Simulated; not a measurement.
## YF3 (Pnma): band gap by G0W0 on PBE

Wanted: the gap of YF3 (Pnma) with a many-body correction, and the time that it takes.

Program: an electronic-structure code. Level of theory: PBE, then G0W0 on it, plane waves, PAW. Results are calculated unless marked as measured.

This is a report of a sequence of runs, with most program output left out.

In doubt: masses and optical values from hybrid runs of this build are listed as unsure (in some of the runs), which bears on the screening that GW takes from such a start.

## Step 1: Starting point

It takes space group Pnma (No. 62, orthorhombic). The conventional cell has a = 6.354 Å, b = 6.854 Å, c = 4.395 Å, α = 90.00°, β = 90.00°, γ = 90.00°. Nearest to Y lie 9 F at 2.28 to 2.54 Å. F has 3 Y at 2.28 to 2.54 Å nearest. F has 3 Y at 2.28 to 2.31 Å nearest. Farther neighbours and most contacts between anions are not listed.

The cell and positions come from the Crystallography Open Database and are kept as given unless a step says otherwise. The default PAW set here is soft_2. Its files were made with PBE.

## Step 2: Bands along the symmetry lines

Levels along a band path and on the mesh show where this functional puts the band edges.

This step: DFT, PBE, plane waves, PAW.

input.yaml reads:

```yaml
crystal:
  lattice:
    - [6.3537, 0.0, 0.0]
    - [0.0, 6.8545, 0.0]
    - [0.0, 0.0, 4.3953]
  atoms:
    - { symbol: "Y", position: [0.3673, 0.25, 0.0591] }
    - { symbol: "Y", position: [0.1327, 0.75, 0.5591] }
    - { symbol: "Y", position: [0.8673, 0.25, 0.4409] }
    - { symbol: "Y", position: [0.6327, 0.75, 0.9409] }
    - { symbol: F, position: [0.5227, 0.25, 0.591] }
    - { symbol: F, position: [0.9773, 0.75, 0.091] }
    - { symbol: F, position: [0.0227, 0.25, 0.909] }
    - { symbol: F, position: [0.4773, 0.75, 0.409] }
    - { symbol: F, position: [0.1652, 0.0643, 0.3755] }
    - { symbol: F, position: [0.3348, 0.9357, 0.8755] }
    - { symbol: F, position: [0.6652, 0.4357, 0.1245] }
    - { symbol: F, position: [0.8348, 0.5643, 0.6245] }
    - { symbol: F, position: [0.8348, 0.9357, 0.6245] }
    - { symbol: F, position: [0.6652, 0.0643, 0.1245] }
    - { symbol: F, position: [0.3348, 0.5643, 0.8755] }
    - { symbol: F, position: [0.1652, 0.4357, 0.3755] }
kpoints:
  mp_grid: { grid: [4, 4, 6] }
  band_path:
    path:
      - [[0.0, 0.0, 0.0], [0.5, 0.0, 0.0], [0.5, 0.5, 0.0], [0.0, 0.5, 0.0], [0.0, 0.0, 0.0], [0.0, 0.0, 0.5], [0.5, 0.0, 0.5], [0.5, 0.5, 0.5], [0.0, 0.5, 0.5], [0.0, 0.0, 0.5]]
      - [[0.5, 0.0, 0.0], [0.5, 0.0, 0.5]]
      - [[0.0, 0.5, 0.0], [0.0, 0.5, 0.5]]
      - [[0.5, 0.5, 0.0], [0.5, 0.5, 0.5]]
    npoints: 10
hamiltonian:
  xc: pbe
scf:
  occupations: { method: fermi_dirac, width: 0.02 }
  n_extra_bands: 9
output:
  forces: true
  stress: true
  eigenvalues: true
  write_density: true
  write_potential: true
  elf: true
  volumetric_format: npy
```

Command:

```
$ dft run input.yaml --threads 3 --pin off --max-ram 64512MiB --backend cuda --events-out ev --progress --plain --runs-dir out --devices 1 --max-vram 24GiB  # rebuilt from the run's record
```

The job ended after 6.4 s (1 × NVIDIA H100 80GB HBM3 (shared by 3 runs) with 3 threads of AMD EPYC 7R13 (Zen 3), shared host; peak memory 1.1 GiB; 11 s of CPU time).

Numbers from this step:

```yaml
pressure: 4.338 GPa
filled_bands: 64
gap: 7.892 eV
valence_top_at: Z
conduction_bottom_at: Z
least_direct_gap: 7.892 eV
```

Over mesh and path the gap is 7.892 eV, direct, at k = (0.000, 0.000, 0.500). The pressure in this cell is 4 GPa; the cell is kept.

The electronic bands at the labelled points (eV, zero at the top of the highest nominally filled band):

```csv
point,band 61,band 62,band 63,band 64,band 65,band 66,band 67,band 68
Γ,-0.15,-0.10,-0.09,-0.06,7.94,8.23,8.28,8.39
halfway,-0.16,-0.14,-0.11,-0.08,8.04,8.31,8.31,8.46
X,-0.16,-0.16,-0.14,-0.14,8.15,8.15,8.45,8.45
halfway,-0.17,-0.17,-0.15,-0.15,8.19,8.19,8.43,8.43
S,-0.17,-0.17,-0.17,-0.17,8.32,8.32,8.32,8.32
halfway,-0.20,-0.20,-0.17,-0.17,8.17,8.17,8.42,8.42
Y,-0.24,-0.24,-0.16,-0.16,8.13,8.13,8.33,8.33
halfway,-0.27,-0.22,-0.15,-0.07,8.04,8.21,8.23,8.36
Γ,-0.15,-0.10,-0.09,-0.06,7.94,8.23,8.28,8.39
halfway,-0.36,-0.26,-0.05,-0.04,8.03,8.22,8.28,8.38
Z,-0.42,-0.42,0.00,0.00,7.89,7.89,8.33,8.33
halfway,-0.44,-0.44,-0.02,-0.02,7.91,7.91,8.36,8.36
U,-0.43,-0.43,-0.03,-0.03,7.95,7.95,8.38,8.38
halfway,-0.38,-0.38,-0.08,-0.08,8.03,8.03,8.35,8.35
R,-0.21,-0.21,-0.21,-0.21,8.22,8.22,8.22,8.22
halfway,-0.31,-0.31,-0.13,-0.13,8.12,8.12,8.25,8.25
T,-0.40,-0.40,-0.10,-0.10,8.06,8.06,8.22,8.22
halfway,-0.44,-0.44,-0.04,-0.04,7.97,7.97,8.27,8.27
Z,-0.42,-0.42,0.00,0.00,7.89,7.89,8.33,8.33
jump to X,-0.16,-0.16,-0.14,-0.14,8.15,8.15,8.45,8.45
halfway,-0.29,-0.29,-0.04,-0.04,8.11,8.11,8.44,8.44
U,-0.43,-0.43,-0.03,-0.03,7.95,7.95,8.38,8.38
jump to Y,-0.24,-0.24,-0.16,-0.16,8.13,8.13,8.33,8.33
halfway,-0.22,-0.22,-0.15,-0.15,8.15,8.15,8.30,8.30
T,-0.40,-0.40,-0.10,-0.10,8.06,8.06,8.22,8.22
jump to S,-0.17,-0.17,-0.17,-0.17,8.32,8.32,8.32,8.32
```

ELF in the ac plane at fractional y = 0.250, with atoms of Y and F within 0.2 Å of it. It is the smooth field of the valence electrons, not physical close to the nuclei.

Ten even steps from '_' (0.01) to '@' (0.85), each cell a mean:
```
**%%%%--==@@@@@@@@--__________::%%@@
##%%%%--..++**++::....________::##@@
%%%%**::____..::==####++..______--##
--==::______::**@@%%@@%%--__::--::::
..__________--%%@@**%%%%--::%%@@@@**
++__________::##@@%%%%%%::**@@%%@@@@
**____________--##%%%%==..##@@****@@
==______________..--::____**@@@@@@@@
..________==****--________::**@@@@**
..______==@@@@@@@@--________..::::..
**++::..##@@####@@++____________..++
@@@@**..##@@####@@**__________..**@@
```
Columns run along a (6.4 Å), rows up along c (4.4 Å). Atoms in or near the plane, at fractional coordinates: Y at (0.37, 0.06), Y at (0.87, 0.44), F at (0.52, 0.59), F at (0.02, 0.91).

Valence density in the ac plane at fractional y = 0.250, with atoms of Y and F within 0.2 Å of it. It is the smooth field of the valence electrons, not physical close to the nuclei.

Values in e/Å³, 7 rows by 16 columns, each cell a mean:
```
11  6  1  0  1  2  2  1  0  0  0  0  0  0  1  4
 2  1  0  0  0  0  0  1  1  1  0  0  0  0  0  1
 0  0  0  0  0  0  1  4 10  6  1  0  1  1  1  1
 1  0  0  0  0  0  0  2  4  2  1  0  2  3  4  3
 0  0  0  0  0  0  0  0  0  0  0  0  1  3  3  2
 0  0  0  0  1  2  2  1  0  0  0  0  0  0  0  0
 3  1  0  0  2  4  4  3  1  0  0  0  0  0  0  1
```
Columns run along a (6.4 Å), rows up along c (4.4 Å). Atoms in or near the plane, at fractional coordinates: Y at (0.37, 0.06), Y at (0.87, 0.44), F at (0.52, 0.59), F at (0.02, 0.91).

## Step 3: The quasiparticle correction

G0W0 replaces the xc potential by a self-energy built once from the orbitals of the start. Levels are corrected in the window of bands that the input names, at points of the mesh.

This step: G0W0 on PBE, plane waves, PAW.

input.yaml, the sections that differ from step 2:

```yaml
kpoints:
  mp_grid: { grid: [2, 2, 4] }
scf:
  occupations: { method: fixed }
gw:
  n_empty_bands: 798
  ecut_chi: 150.0
  qp_bands: [v4, c4]
  qp_kpoints: band_edges
  screening: { model: contour_deformation }
# crystal, hamiltonian: as in step 2
# output: removed
```

It took 23 s on 1 × NVIDIA H100 80GB HBM3 (shared by 3 runs) with 3 threads; peak memory 2.5 GiB.

Numbers from this step:

```
bands summed                                    : 862
RPA ε∞ on this mesh (eigenvalues)               : 2.538, 2.594, 2.672
plane waves in the screening matrix             : 793
q-points in the mesh                            : 16
G0W0 gap over the corrected points              : 11.24 eV
k of the valence top                            : 0, 0, 0
k of the conduction bottom                      : 0, 0, 0
starting gap on the mesh                        : 7.892 eV
Z at the valence top                            : 0.7882
Z at the conduction bottom                      : 0.8604
least direct G0W0 gap over the corrected points : 11.24 eV
```

Over all 12 irreducible mesh points the G0W0 gap is 11.239 eV, direct, at k = Γ. The PBE gap of this run on the mesh is 7.892 eV. Other states bound it: the two that bound the G0W0 gap lie 8.000 eV apart in PBE, so state for state the correction is 11.239 − 8.000 = +3.239 eV, while gap against gap it is 11.239 − 7.892 = +3.347 eV. The start of this run differs from the step before in mesh (4×4×6 and 2×2×4).

Labels follow the order of the start: v1 is the top filled band, c1 the lowest empty one; levels that stay degenerate share a row, the window can cut a multiplet, doubted levels are not marked in this list, bands outside the window were not corrected, and the list may be a part of the corrected levels. The levels before and after the correction (eV, zero at the valence-band top of each column):

|  | conduction bottom | valence top |
| --- | --- | --- |
| Kohn-Sham | 7.89 | 0.00 |
| G0W0 | 11.24 | 0.00 |

```
           level  occupation  energy (eV)
Kohn-Sham   Γ v4           2       -0.154
Kohn-Sham   Γ v3           2       -0.103
Kohn-Sham   Γ v2           2       -0.093
Kohn-Sham   Γ v1           2       -0.057
Kohn-Sham   Γ c1           0        7.943
Kohn-Sham   Γ c2           0        8.234
Kohn-Sham   Γ c3           0        8.282
Kohn-Sham   Γ c4           0        8.389
     G0W0   Γ v4           2       -0.195
     G0W0   Γ v3           2       -0.078
     G0W0   Γ v2           2       -0.114
     G0W0   Γ v1           2        0.000
     G0W0   Γ c1           0       11.239
     G0W0   Γ c2           0       11.921
     G0W0   Γ c3           0       12.008
     G0W0   Γ c4           0       12.139
```

The parts of the quasiparticle energy for the two states that bound the G0W0 gap, in eV on the run's own scale (QP = start + Σx + Σc − Vxc, with Σc at the quasiparticle energy):

| edge | k | band | start | Σx | Σc | Vxc | Z | QP |
| --- | --- | --- | --- | --- | --- | --- | --- | --- |
| valence top | Γ | 64 | 5.481 | −32.328 | 5.821 | −24.633 | 0.788 | 3.607 |
| conduction bottom | Γ | 65 | 13.482 | −8.149 | −4.254 | −13.767 | 0.860 | 14.845 |

## Step 4: Spin-orbit coupling in PBE

This run has two-component orbitals with spin-orbit coupling.

This step: DFT, PBE with spin-orbit coupling, plane waves, PAW.

input.yaml, the sections that differ from step 3:

```yaml
kpoints:
  mp_grid: { grid: [4, 4, 6] }
  band_path:
    path:
      - [0.0, 0.0, 0.0]
      - [0.5, 0.0, 0.0]
      - [0.5, 0.5, 0.0]
      - [0.0, 0.5, 0.0]
      - [0.0, 0.0, 0.5]
      - [0.5, 0.0, 0.5]
      - [0.5, 0.5, 0.5]
      - [0.0, 0.5, 0.5]
    npoints: 1
scf:
  occupations: { method: fixed }
  n_extra_bands: 18
magnetization:
  noncollinear: true
  spin_orbit: true
output:
  forces: true
  stress: true
  eigenvalues: true
  write_density: true
  write_potential: true
  elf: true
  volumetric_format: npy
# crystal, hamiltonian: as in step 3
# gw: removed
```

Elapsed: 9.7 s, on 1 × NVIDIA H100 80GB HBM3 (shared by 3 runs) with 3 threads; peak memory 1.8 GiB.

This step gave:

```
pressure             : 4.337 GPa
gap                  : 7.892 eV
valence top at       : Z
conduction bottom at : Z
least direct gap     : 7.892 eV
```

Over mesh and listed points the gap is 7.892 eV, direct, at k = (0.000, 0.000, 0.500). The pressure in this cell is 4 GPa; the cell is kept. PBE+SOC against PBE: 7.892 − 7.892 = +0.000 eV, with the same mesh, set of files (read in its fully relativistic form for the spin-orbit run) and cutoff, and both edges at the same k points. The spin-orbit run sees mesh and listed points alone, so its gap is an upper bound: the coupling can move an edge off these points, and the change over the zone, its sign included where it is small, is not known.

## Step 5: The runs together

Each gap is the least one over the points named; times are wall times on shared hosts, not benchmarks. A G0W0 time includes the run's own self-consistent start. Runs with listed points see these and the mesh alone, so an edge that moves elsewhere is missed. Rows marked * are further runs, not shown as steps, whose inputs differ from the G0W0 step on the same start in the columns given; solver thresholds can differ too.

```csv
level,mesh,"files, cutoff","bands summed, screening",points,gap (eV),valence top,conduction bottom,least direct gap (eV),time
PBE,4×4×6,"soft_2 PAW, 420 eV",-,mesh and path,7.892,"(0.000, 0.000, 0.500)","(0.000, 0.000, 0.500)",7.892,6.4 s
PBE+SOC,4×4×6,"soft_2 PAW, 420 eV",-,mesh and listed points,7.892,"(0.000, 0.000, 0.500)","(0.000, 0.000, 0.500)",7.892,9.7 s
G0W0@PBE*,2×2×4,"soft_2 PAW, 420 eV","346, 75 eV",all 12 irreducible mesh points,11.276,Γ,Γ,11.276,11 s
G0W0@PBE,2×2×4,"soft_2 PAW, 420 eV","862, 150 eV",all 12 irreducible mesh points,11.239,Γ,Γ,11.239,23 s
G0W0@PBE*,2×2×4,"soft_2 PAW, 420 eV","862, 150 eV, plasmon pole",all 12 irreducible mesh points,11.253,Γ,Γ,11.253,54 s
```

## Step 6: Summary of results

| Property | Result |
| --- | --- |
| PBE gap over mesh and path | 7.892 eV, direct, at k = (0.000, 0.000, 0.500) |
| G0W0@PBE gap over all 12 irreducible mesh points | 11.239 eV, direct, at k = Γ |
| PBE+SOC gap over mesh and listed points | 7.892 eV |
| GW settings | 2×2×4 mesh, 798 empty bands, screening to 150 eV |
| known limits | finite bands, screening cutoff and k mesh; no spin-orbit coupling in G0W0 |

Over all 12 irreducible mesh points the G0W0 gap is 11.239 eV, direct, at k = Γ. The PBE gap of this run on the mesh is 7.892 eV. Other states bound it: the two that bound the G0W0 gap lie 8.000 eV apart in PBE, so state for state the correction is 11.239 − 8.000 = +3.239 eV, while gap against gap it is 11.239 − 7.892 = +3.347 eV. The valence state moves by 3.607 − 5.481 = −1.874 eV and the conduction state by 14.845 − 13.482 = +1.363 eV, on the run's own scale; with 346 bands the edge states move by −1.747 and +1.529 eV, so the split between the edges depends on the bands and cutoff. Both edges that PBE shows over mesh and path lie at k points where levels were corrected. G0W0 has the valence top and conduction bottom at another k point than that. Levels at other points were not corrected, so a lower G0W0 gap elsewhere in the zone is not ruled out. From 346 bands and 75 eV to 862 bands and 150 eV the gap moves by 11.239 − 11.276 = −0.037 eV; bands and screening cutoff rise together, so their parts are not told apart. Two runs can't test a law of convergence, so the limit is not known. With the plasmon pole model in place of the contour deformation model and all else as in the G0W0@PBE row with 862 bands, the gap differs by 11.253 − 11.239 = +0.014 eV. G0W0 on other starts in this series, not shown as steps and not all at these settings: 12.160 eV on HSE06 (2×2×4, soft_2 PAW, 862 bands, 150 eV) and 11.219 eV on LDA (2×2×4, soft_2 PAW, 862 bands, 150 eV). PBE+SOC against PBE: 7.892 − 7.892 = +0.000 eV, with the same mesh, set of files (read in its fully relativistic form for the spin-orbit run) and cutoff, and both edges at the same k points. The spin-orbit run sees mesh and listed points alone, so its gap is an upper bound: the coupling can move an edge off these points, and the change over the zone, its sign included where it is small, is not known. What spin-orbit coupling does to the G0W0 levels was not computed, so no sum with the G0W0 gap is formed. The G0W0 runs are scalar-relativistic. No pair of G0W0 runs that differ in the mesh alone is shown (2×2×4 is a supercell whose nearest images lie 13 Å apart), so the error from the mesh is not known here. G0W0 is shown with one set of atomic data (soft_2 PAW), so the error from the files is not known here.

[Paths, hosts, dates, memory and timing lines, banners, echoed tables and standing remarks are left out of the program output.]

[Logs are printed without paths, hosts, clocks, repeated set-up lines and the standing remarks that a program may print on its own settings, such as how far it seeks lower states.]

[Runs of the session that timed out or met a known fault of the program may be left out.]

[Cells called generated may have been cut or substituted from an entry of the Crystallography Open Database or the Materials Project.]

[Hosts, paths, dates, database ids (printed as entryN), source tags and the programs' standing remarks are cut or masked in the printed files.]

[Where an RPA ε∞ is given, it is that of the G0W0 mesh and is not shown converged in it. Names of k-points follow the symmetry that the program found, which can be lower than the space group named. Band edges on a path are those of the sampled points; other points can move an edge, and change direct to indirect where valleys lie close.]

[Hybrid gaps are those of their k-mesh and are not shown converged in it.]
